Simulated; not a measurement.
**Germanium (Fd-3m, 2 atoms a cell): the G0W0 gap against the k mesh**

Aim: the G0W0 gap of Germanium (Fd-3m, 2 atoms a cell) on a series of meshes, at fixed bands and cutoff.

Calculated with an electronic-structure code; G0W0 on r2SCAN, plane waves, PAW; PAW set soft_1.

Most raw output is cut from this account.

## Step 1: The starting structure

It takes space group Fd-3m (No. 227, cubic). The conventional cell has a = 5.658 Å, b = 5.658 Å, c = 5.658 Å, α = 90.00°, β = 90.00°, γ = 90.00°. Ge has 4 Ge at 2.45 Å nearest.

The cell and positions come from the Crystallography Open Database and are kept as given unless a step says otherwise.

## Step 2: The 4×4×4 mesh

G0W0 replaces the xc potential by the self-energy, built once from these orbitals. Only a window of levels is corrected, while the sums run over the empty bands that the input names. This step takes PAW set soft_1 files.

File input.yaml:

```yaml
crystal:
  lattice:
    - [0.0, 2.82891, 2.82891]
    - [2.82891, 0.0, 2.82891]
    - [2.82891, 2.82891, 0.0]
  atoms:
    - { symbol: Ge, position: [0.0, 0.0, 0.0] }
    - { symbol: Ge, position: [0.25, 0.25, 0.25] }
kpoints:
  mp_grid: { grid: [4, 4, 4] }
hamiltonian:
  xc: r2scan
  pseudopotentials: { kind: paw, paw: { folder: soft_1 } }
scf:
  occupations: { method: fixed }
gw:
  n_empty_bands: 102
  ecut_chi: 100
  qp_bands: [v2, c2]
  qp_kpoints: band_edges
  screening: { model: contour_deformation }
```

On the command line:

```sh
dft run input.yaml --threads 4 --pin off --max-ram 138240MiB --backend cuda --events-out ev --progress --plain --runs-dir out --devices 1 --max-vram 26GiB
```

It took 6.2 s on 1 × NVIDIA H100 80GB HBM3 (shared by 3 runs) with 4 threads of AMD EPYC 7R13 (Zen 3), shared host; peak memory 1.1 GiB.

Numbers from this step:

- bands summed: 116
- RPA ε∞ on this mesh (eigenvalues): 242.6, 242.6, 242.6
- plane waves in the screening matrix: 113
- q-points in the mesh: 64
- G0W0 gap on the mesh: 0.8036 eV
- k of the valence top: 0, 0, 0
- k of the conduction bottom: 0, 0, -0.5
- starting gap on the mesh: 0.4499 eV
- Z at the valence top: 0.7768
- Z at the conduction bottom: 0.7805
- least direct G0W0 gap on the computed points: 1.042 eV

The gap on the mesh goes from 0.45 eV to 0.80 eV, a correction of +0.35 eV. Between the two edge states, bare exchange in place of the xc potential would open the gap by 5.23 eV, and correlation takes back 4.89 eV.

## Step 3: The 6×6×6 mesh

Only the mesh changes. It samples the long-range screening, which converges on its own terms.

input.yaml, as its differences from that of step 2:

```diff
@@ -9,3 +9,3 @@
 kpoints:
-  mp_grid: { grid: [4, 4, 4] }
+  mp_grid: { grid: [6, 6, 6] }
 hamiltonian:
```

Elapsed: 11 s, on 1 × NVIDIA H100 80GB HBM3 (shared by 3 runs) with 4 threads; peak memory 1.2 GiB.

Numbers from this step:

```
bands summed                                 : 116
RPA ε∞ on this mesh (eigenvalues)            : 90.35, 90.35, 90.35
plane waves in the screening matrix          : 113
q-points in the mesh                         : 216
G0W0 gap on the mesh                         : 0.7941 eV
k of the valence top                         : 0, 0, 0
k of the conduction bottom                   : 0, 0, -0.5
starting gap on the mesh                     : 0.4437 eV
Z at the valence top                         : 0.7666
Z at the conduction bottom                   : 0.7711
least direct G0W0 gap on the computed points : 1.000 eV
```

Against the run with 4×4×4 mesh, 102 empty bands, screening to 100 eV, PAW set soft_1 files, the gap moves by −0.009 eV.

## Step 4: The 8×8×8 mesh

input.yaml, as its differences from that of step 3:

```diff
@@ -9,3 +9,3 @@
 kpoints:
-  mp_grid: { grid: [6, 6, 6] }
+  mp_grid: { grid: [8, 8, 8] }
 hamiltonian:
```

It took 35 s on 1 × NVIDIA H100 80GB HBM3 (shared by 3 runs) with 4 threads; peak memory 1.3 GiB; 64 s of CPU time.

Numbers from this step:

* bands summed: 116
* RPA ε∞ on this mesh (eigenvalues): 47.69, 47.69, 47.69
* plane waves in the screening matrix: 113
* G0W0 gap on the mesh: 0.8031 eV
* k of the valence top: 0, 0, 0
* k of the conduction bottom: 0, 0, -0.5
* starting gap on the mesh: 0.4423 eV
* least direct G0W0 gap on the computed points: 0.9953 eV

Against the run with 6×6×6 mesh, 102 empty bands, screening to 100 eV, PAW set soft_1 files, the gap moves by +0.009 eV.

## Step 5: The 10×10×10 mesh

input.yaml, as its differences from that of step 4:

```diff
@@ -9,3 +9,3 @@
 kpoints:
-  mp_grid: { grid: [8, 8, 8] }
+  mp_grid: { grid: [10, 10, 10] }
 hamiltonian:
```

It took 73 s on 1 × NVIDIA H100 80GB HBM3 (shared by 3 runs) with 4 threads; peak memory 1.4 GiB.

This step gave:

* bands summed: 116
* RPA ε∞ on this mesh (eigenvalues): 31.81, 31.81, 31.81
* plane waves in the screening matrix: 113
* G0W0 gap on the mesh: 0.8148 eV
* k of the valence top: 0, 0, 0
* k of the conduction bottom: 0, 0, -0.5
* starting gap on the mesh: 0.4418 eV
* least direct G0W0 gap on the computed points: 0.9992 eV

Against the run with 8×8×8 mesh, 102 empty bands, screening to 100 eV, PAW set soft_1 files, the gap moves by +0.012 eV.

## Step 6: The meshes together

Times are wall times on 1 × NVIDIA H100 80GB HBM3 (shared by 3 runs) with 4 threads of AMD EPYC 7R13 (Zen 3), shared host, good to a factor of about two.

```csv
mesh,points,irreducible,start (eV),G0W0 (eV),shift (eV),RPA ε∞ (mean),time
4×4×4,64,8,0.450,0.804,+0.354,242.59,6.2 s
6×6×6,216,16,0.444,0.794,+0.350,90.35,11 s
8×8×8,512,29,0.442,0.803,+0.361,47.69,35 s
10×10×10,1000,47,0.442,0.815,+0.373,31.81,73 s
```

## Step 7: What came out

```
4×4×4    : 0.804 eV (shift +0.354)
6×6×6    : 0.794 eV (shift +0.350)
8×8×8    : 0.803 eV (shift +0.361)
10×10×10 : 0.815 eV (shift +0.373)
settings : r2SCAN start, 102 empty bands, 100 eV
```

In words: The shift is +0.35 eV on 4×4×4 and +0.37 eV on 10×10×10; the last step moves it by +0.012 eV. The RPA ε∞ (mean) ranges from 31.81 to 242.59 and ends at 31.81; the coarsest mesh overstates it. On 10×10×10 the states that bound the G0W0 gap lie 0.466 eV apart in the start, so part of the shift is a change of edge. From 64 to 1000 points the time grows 12-fold. Bands and cutoff are modest here, so the values stand off the basis limit. The RPA ε∞ on this mesh reaches over 25; with a narrow direct gap a coarse mesh can overstate it, and the correction is then too small. The many-body steps are scalar-relativistic: spin-orbit coupling is not in them.

[Paths, hosts, dates, memory and timing lines, banners, echoed tables and standing remarks are left out of the program output.]

[Logs are printed without paths, hosts, clocks, repeated set-up lines and the standing remarks that a program may print on its own settings, such as how far it seeks lower states.]

[Runs of the session that timed out or met a known fault of the program may be left out.]

[Cells called generated may have been cut or substituted from an entry of the Crystallography Open Database or the Materials Project.]

[Hosts, paths, dates, database ids (printed as entryN), source tags and the programs' standing remarks are cut or masked in the printed files.]
